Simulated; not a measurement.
# LuTe (Fm-3m): phonons and vibrational spectra, part 2 of 2

Aim: the vibrations of LuTe (Fm-3m), their spectra, and whether the structure is stable.

DFT PBEsol, scalar-relativistic, plane waves, PAW; PAW set soft_1.

So far. Step 3 (Relaxing to small forces for the phonons): The forces vanish by symmetry and the pressure is 0.000 GPa, within the tolerances set. The cell now holds 26.33 Å³/atom. Step 4 (Modes at Γ): Before it was imposed, the acoustic sum rule was missed by 3.6e-4 eV/Å². Small misses are needed for a sound result but don't prove that mesh and cutoff are converged. The lowest optical mode is real, 153 cm⁻¹. The relaxed cell has a = 5.950 Å (conventional setting).

### Step 5. The dispersion

Stability and thermal properties need the whole zone. Linear response on a 4×4×4 q mesh gives force constants as far as a supercell of that size would.

File input.yaml:

```yaml
crystal:
  lattice:
    - [0.0, 2.9748952335, 2.9748952335]
    - [2.9748952335, 0.0, 2.9748952335]
    - [2.9748952335, 2.9748952335, 0.0]
  atoms:
    - { symbol: Lu, position: [0.0, 0.0, 0.0] }
    - { symbol: Te, position: [0.5, 0.5, 0.5] }
kpoints:
  mp_grid: { grid: [12, 12, 12] }
hamiltonian:
  xc: pbesol
  pseudopotentials: { kind: paw, paw: { folder: soft_1 }, xc_functional: pbe }
scf:
  occupations: { method: methfessel_paxton, width: 0.2 }
output:
  eigenvalues: true
phonons:
  method: dfpt
  qmesh: [4, 4, 4]
  temperatures: { t_max: 1000, t_step: 50 }
  qpath:
    path:
      - [[0.0, 0.0, 0.0], [0.5, 0.0, 0.5], [0.625, 0.25, 0.625]]
      - [[0.375, 0.375, 0.75], [0.0, 0.0, 0.0], [0.5, 0.5, 0.5], [0.5, 0.25, 0.75], [0.5, 0.0, 0.5]]
    npoints: 10
```

Command:

```sh
> dft run input.yaml --threads 4 --pin off --max-ram 10240MiB --backend cpu --events-out ev --progress --plain --runs-dir out
```

Numbers of over 12 decimals in the logs are rounded to 6 here.

Output:

```text
[...]
Crystal: 2 atoms, lattice volume = 52.656 Å³
Basis set: ecut = 420 eV, 965 PW (Γ), exchange–correlation on 60×60×60 points (8 copies of the dense FFT grid, shifted against one another)
Bands: 25, of which v1, the nominal top of the filled ones, is band 21 counted from 1 (20 counted from 0)
Symmetry: 48 space group operations
k-points: 72 of 1728
[...]
SCF iter   1: F=—  HF=-21516.927507 eV  |F-HF|=—  |Δ(HF+E_count)|=         —  Δρ=5.81e-2  dr2=2.88e0  ethr=3.10e-3  ⟨swp⟩=7.4  Hψ=19481  notcnv=0
[...]
SCF iter  13: F=-21515.919978 eV  HF=-21515.919978 eV  |F-HF|=0.00e0  |Δ(HF+E_count)|=  1.46e-11  S|Δr|=    0.00e0  Δρ=3.53e-8  dr2=5.06e-13  ethr=1.00e-12  ⟨swp⟩=8.2  Hψ=11989  notcnv=0
SCF 1 converged in 13 iterations: F = -21515.919978 eV  dr2 = 5.06e-13
[...]
phonons: the bands overlap, so this run is a metal and interpolates without the dipole-dipole term. If the crystal is really an insulator or semiconductor, its LO-TO splitting is missing
NSCF: frozen V_eff on 72 k-points
WARN: eigensolver did not converge (k=41): 1 band(s) unlocked after 20 sweeps at ethr=1.07e-12 eV (storage-precision floor; scheduled 1.00e-12 eV) (lowest unlocked band 28, counted from 0; max residual 3.81e-6 eV among the unlocked bands, 3.81e-6 eV over every band; other slots of this pass that fall short are told together in one closing line; warning suppressed until the next SCF loop or pass starts)
[...]
DFPT response loops at q = (0, 0, 0) (fractional): preconditioner auto → Kerker (q_TF=auto, 2.617 Å⁻¹) (partly filled bands, converged f_vac=0.000); β = 1.00, the filter's whole step (`scf.mixing.beta` (0.50) is not read by the response loops under this deck's `scf.mixing.preconditioner`; to damp them name `kerker` or `kerker_dos`, under which they read `scf.mixing.beta`, and type it under 1.00, their step now; both keys bind the ground state too); Broyden in place of MSR1
[...]
SCF converged after 13 iterations
[...]
Free energy (F): -21515.919978 eV
[...]
Internal energy: -21515.923378 eV  (E = F + TS)
E sigma→0 (E₀):  -21515.920828 eV
Entropy (-TS):   0.003400 eV (1.700 meV/atom)
Fermi energy:    15.008555 eV
[...]
--- Band table (eV; the first three rows and the last of 72) ---
  k-point 0: bands = [... 17 lower, 12.8455, 12.8455, 12.8455, 14.7218, 14.7218, 14.7218, 15.4640, 15.4640, ... 4 higher]
  k-point 1: bands = [... 17 lower, 12.1778, 12.5414, 12.5414, 14.8648, 14.8648, 14.8747, 15.8438, 15.8438, ... 4 higher]
  k-point 2: bands = [... 17 lower, 11.0056, 11.9645, 11.9645, 14.9868, 15.1759, 15.1759, 16.7512, 16.7512, ... 4 higher]
  k-point 71: bands = [... 17 lower, 9.8792, 9.8792, 9.9263, 15.8872, 15.9304, 15.9304, 18.0309, 18.1494, ... 4 higher]
--- Phonons (Γ-DFPT): 2 representative perturbations + reference (Σ response iterations 6) ---
  ASR residual: 1.054e-4 → 0.000e0 eV/Å²; symmetrization residual: 1.796e-5 eV/Å²
  ASR residual per site (eV/Å²): 1.05e-4 3.43e-5
  Γ frequencies (cm⁻¹): 0.00 0.00 0.00 152.56 152.56 152.56
--- Phonons (arbitrary-q DFPT): 8 irreducible q on the 4×4×4 mesh ---
  q = [0.0000, 0.0000, 0.0000] (star 1, of the zone-centre solve; hermiticity 5.69e-6, symmetrization 6.89e-12): -0.00 -0.00 0.00 152.56 152.56 152.56
  q = [0.0000, 0.0000, 0.2500] (star 8, 2 solved perturbations on 936 of 1728 k-point pairs; hermiticity 1.40e-6, symmetrization 4.27e-12): 56.46 56.46 62.24 144.18 144.18 146.27
[...]
q = [0.0000, 0.2500, 0.2500] (star 6, 4 solved perturbations in 1608 linear systems a pass and spin channel, the states on 510 of 1728 k-point pairs; hermiticity 1.30e-6, symmetrization 1.19e-12): 23.12 23.12 80.82 133.61 153.87 153.87
[...]
sum rule: each row above includes the acoustic sum rule's correction from the zone centre's row sums; it moved no ω² by more than (0.40 cm⁻¹)²
  mesh force constants: q→R imaginary residual 6.56e-18; ASR residual 1.054e-4 → 0.000e0 eV/Å²; symmetrization residual 5.329e-15 eV/Å²
  interpolated dispersion: 62 rows × 6 modes
  density of states and harmonic sums: on the 20×20×20 q-mesh, interpolated from the force constants of a 4×4×4 supercell (no non-analytic term)
  largest difference from the sums on the solved wave vectors: F 1.53e-2 eV, S 1.75e-5 and C_V 1.23e-6 eV/K
  zero-point energy: 0.035742 eV/cell   skipped modes (ω ≤ 0): 72, of them read as no rigid motion or as one in doubt: 69 (2.666e-1 modes/cell left out, lowest -38.59 cm⁻¹)   left out of the sums: 4.45e-2 of the cell's modes: C_V's classical limit lies that fraction below 3 k_B per atom; for a crystal, a wire or a layer, F and S can be off by more, and a phonons.interpolated_qmesh denser along its periods is the remedy for the sampling
```

It took 8.1 min on 4 threads of Arm Neoverse V2, shared host; peak memory 5.7 GiB.

Numbers from this step:

```
sum-rule residual before enforcement                    : 1.05e-4 eV/Å²
lowest frequency on the path                            : -38.76 cm⁻¹
highest frequency on the path or at a solved wavevector : 157.6 cm⁻¹
lowest mode on the q mesh (acoustic modes at Γ apart)   : -36.97 cm⁻¹
```

Frequencies (cm⁻¹) solved at each irreducible wavevector; negative means imaginary. Frequencies by wavevector, by row:

```tsv
q in reciprocal lattice units	star	mode 1	mode 2	mode 3	mode 4	mode 5	mode 6
0 0 0	1	0	0	0	152.6	152.6	152.6
0 0 0.25	8	56.5	56.5	62.2	144.2	144.2	146.3
0 0 -0.5	4	59.5	87.3	87.3	128.8	128.8	140.4
0 0.25 0.25	6	23.1	23.1	80.8	133.6	153.9	153.9
0 0.25 -0.5	24	19.3	55.8	57.3	146.1	146.3	148.7
0 0.25 -0.25	12	24.8	67.4	83	128.3	136.4	152.3
0 -0.5 -0.5	3	-37	6.3	6.3	153.7	153.7	157.6
0.25 -0.5 -0.25	6	-15.4	-15.4	70.8	131.6	154.7	154.7
```

Interpolated from a 4×4×4 q mesh. Phonon branches along the path, in cm⁻¹:

```tsv
point	branch 1	branch 2	branch 3	branch 4	branch 5	branch 6
Γ	0	0	0	153	153	153
halfway	23	23	81	134	154	154
X	-37	6	6	154	154	158
halfway	-38	28	29	152	152	157
U	-37	49	52	146	146	155
jump to K	-37	49	52	146	146	155
halfway	31	71	75	134	139	153
Γ	0	0	0	153	153	153
halfway	56	56	62	144	144	146
L	60	87	87	129	129	140
halfway	32	52	80	132	146	148
W	-16	-16	71	132	155	155
halfway	-38	26	45	145	154	156
X	-37	6	6	154	154	158
```

The phonon branches as a text plot (rows in cm⁻¹):

```
    154 |**********************************            **********
    145 |  **    *       ***     ***       ****    *****     **
    137 |    ****          *******           ********       *
    129 |                    ***               *************
    121 |
    113 |
    104 |
     96 |
     88 |                                       ****
     80 |    ***             ***               *   *****
     72 |                   *  **             *     *   ****
     63 |   *   *          ****  *          ******   *      *
     55 |                 **      **       **     **  *      *
     47 |  *     *       **       **      **        *
     39 |               *           *     *          * *      *
     31 |              *       ***  *    *            * *
     23 | *  *******         **   ** *   *             *    ****
     14 |  **       * *             **  *               *      **
      6 | *       ** *               *                     *    *
     -2 |*                            **
    -10 |                                                *
    -18 |                   *                             *
    -27 |                  *                               *
    -35 |           *******                                 *****
         Γ           X  U|K            Γ         L        W     X
```

The phonon density of states has structure finer than the step of the table below, so its rows give means over 10 cm⁻¹, whole bins alone (the curve runs from -39 to 159 cm⁻¹). Peaks (cm⁻¹: height): 79.0: 0.0617, 133.0: 0.119, 153.0: 0.262.

Tetrahedra on a 20×20×20 mesh, mean over bins of 2 cm-1. Interpolated from a 4×4×4 q mesh. Phonon density of states against wavenumber; means over each step:

```tsv
wavenumber (cm⁻¹)	phonon density of states (1/cm⁻¹/cell)
-30	0.00929
-20	0.00634
-10	0.00424
0	0.00403
10	0.00611
20	0.0181
30	0.0457
40	0.0382
50	0.0367
60	0.0388
70	0.0436
80	0.0428
90	0.00194
100	0
110	0
120	0
130	0.0464
140	0.0890
150	0.153
```

Phonopy on the run's constants, 17x17x17 mesh, Gaussian sigma 2.0 cm-1. Interpolated from a 4×4×4 q mesh. The partial phonon density of states by wavenumber; read off at these points; values in 1/cm⁻¹/cell:

```tsv
wavenumber (cm⁻¹)	Lu	Te
-45.0	7.1e-6	7.1e-6
-40.0	0.00237	0.00112
-35.0	0.00682	0.00320
-30.0	0.00730	0.00341
-25.0	0.00414	0.00189
-20.0	0.00667	0.00305
-15.0	0.00559	0.00257
-10.0	7.9e-4	4.0e-4
-5.0	5.9e-4	3.3e-4
0.0	1.2e-4	7.8e-5
5.0	6.4e-4	3.8e-4
10.0	0.00359	0.00187
15.0	0.00886	0.00433
20.0	0.0138	0.00761
25.0	0.0188	0.0113
30.0	0.0323	0.0185
35.0	0.0276	0.0147
40.0	0.0237	0.0115
44.3	0.0293	0.0124
45.0	0.0284	0.0119
50.0	0.0221	0.00779
55.0	0.0336	0.0105
60.0	0.0283	0.00633
65.0	0.0352	0.00720
70.0	0.0368	0.00465
75.0	0.0444	0.00427
77.7	0.0486	0.00327
80.0	0.0452	0.00245
85.0	0.0169	5.5e-4
90.0	8.7e-4	1.4e-5
95.0	0	0
100.0	0	0
105.0	0	0
110.0	0	0
115.0	0	0
120.0	0	0
125.0	3.8e-5	0.00166
130.0	0.00198	0.0450
135.0	0.00708	0.0794
140.0	0.0134	0.0742
145.0	0.0243	0.0760
150.0	0.0515	0.103
152.7	0.0663	0.118
155.0	0.0415	0.0733
160.0	0.00119	0.00236
165.0	0	1.4e-6
```

Second derivatives of the energy by pair, one row for each kind of neighbour of each atom listed. Each entry sums the pair over the periodic images of the supercell that the q mesh stands for, and in a polar crystal it holds the long-range dipole part too. Force constants by pair, by row:

```tsv
atom	neighbour	distance (Å)	third of the trace (eV/Å²)	along the pair's line (eV/Å²)
Lu1	itself	0	4.898	–
Lu1	Te	2.975	-1.013	-3.201
Lu1	Lu	4.207	0.1006	0.3175
Lu1	Te	5.153	-0.0205	-0.0218
Lu1	Lu	5.95	0.1471	0.5159
Lu1	Te	6.652	-0.0128	-0.0249
Lu1	Lu	7.287	-0.0198	-0.0532
Te2	itself	0	7.603	–
Te2	Lu	2.975	-1.013	-3.201
Te2	Te	4.207	-0.045	-0.1992
Te2	Lu	5.153	-0.0205	-0.0218
Te2	Te	5.95	-0.1092	-0.3324
Te2	Lu	6.652	-0.0128	-0.0249
Te2	Te	7.287	-0.0031	-0.0096
```

Symmetry leaves 8 wavevectors to solve. The lowest mode among them, the acoustic zeros apart, lies at q = (0, -0.5, -0.5) and is imaginary, 37.0i cm⁻¹, so the energy falls along it.

### Step 6. Another isotope

An isotope changes the mass and not the force constants, so no new electronic calculation is needed; the shifts show which modes move this element.

The same force constants with the mass of Te changed from 127.600 to 129.906 u (phonopy, no LO-TO term). Both lists are sorted by frequency; levels can cross, so a row need not hold one and the same mode. Modes under 3 cm⁻¹ are left out. Isotope shifts, by row:

```tsv
q	rank	natural mass (cm⁻¹)	changed mass (cm⁻¹)
0 0 0	4	152.6	151.8
0 0 0	5	152.6	151.8
0 0 0	6	152.6	151.8
0 0 0.25	1	56.46	56.29
0 0 0.25	2	56.46	56.29
0 0 0.25	3	62.24	62.09
0 0 0.25	4	144.2	143.3
0 0 0.25	5	144.2	143.3
0 0 0.25	6	146.3	145.3
0 0 -0.5	1	59.45	59.45
0 0 -0.5	2	87.32	87.32
0 0 -0.5	3	87.32	87.32
0 0 -0.5	4	128.8	127.7
0 0 -0.5	5	128.8	127.7
0 0 -0.5	6	140.4	139.1
0 0.25 0.25	1	23.12	23.03
0 0.25 0.25	2	23.12	23.03
0 0.25 0.25	3	80.82	80.82
0 0.25 0.25	4	133.6	132.4
0 0.25 0.25	5	153.9	153.1
0 0.25 0.25	6	153.9	153.1
```

A mode of this element alone would shift by -0.89 %. The highest zone-centre frequency without the field goes from 152.6 to 151.8 cm⁻¹ (-0.5 %). The product of the frequency ratios over all optical modes at Γ is 0.985; the product rule, (m/m′)^(3k/2) (M′/M)^(3/2) with k = 1 such atoms and M the mass of the cell, gives 0.985.

### Step 7. Results

```yaml
space_group_after_relaxation_within_0p01_a: Fm-3m
volume_per_atom: 26.3 Å³
electronic_character: no gap on this mesh
highest_optical_mode_at_the_zone_centre_no_lo_to_term: 153 cm⁻¹
lowest_optical_zone_centre_mode: 153 cm⁻¹
lowest_mode_on_the_q_mesh_acoustic_modes_at_gamma_apart: -37.0 cm⁻¹
highest_frequency_on_the_path_or_at_a_solved_wavevector: 158 cm⁻¹
imaginary_modes_on_the_4x4x4_q_mesh: yes
```

What this shows: Modes are clearly imaginary (beyond 10i cm⁻¹) at 2 of the 8 irreducible wavevectors, most at q = (0, -0.5, -0.5) (37.0i cm⁻¹), so this structure is not a minimum of the energy. The optical modes at Γ form one degenerate level at 153 cm⁻¹. With no gap, or one that is small against the smearing, the frequencies hang on the k mesh and the smearing, most of all near Kohn anomalies. The phonon runs are without spin polarisation, although the cell has an odd electron count. Spin-orbit coupling is left out, which can matter for the heavy elements here. The PAW files were made for PBE and serve the other functionals too. A phonon run warned that its eigensolver left some bands unconverged in a pass. These are harmonic frequencies at zero temperature: anharmonic shifts, linewidths and thermal expansion are left out.

[Logs are printed without paths, hosts, clocks, repeated set-up lines and the standing remarks that a program may print on its own settings, such as how far it seeks lower states.]

[Hosts, paths, dates, database ids (printed as entryN), source tags and the programs' standing remarks are cut or masked in the printed files.]
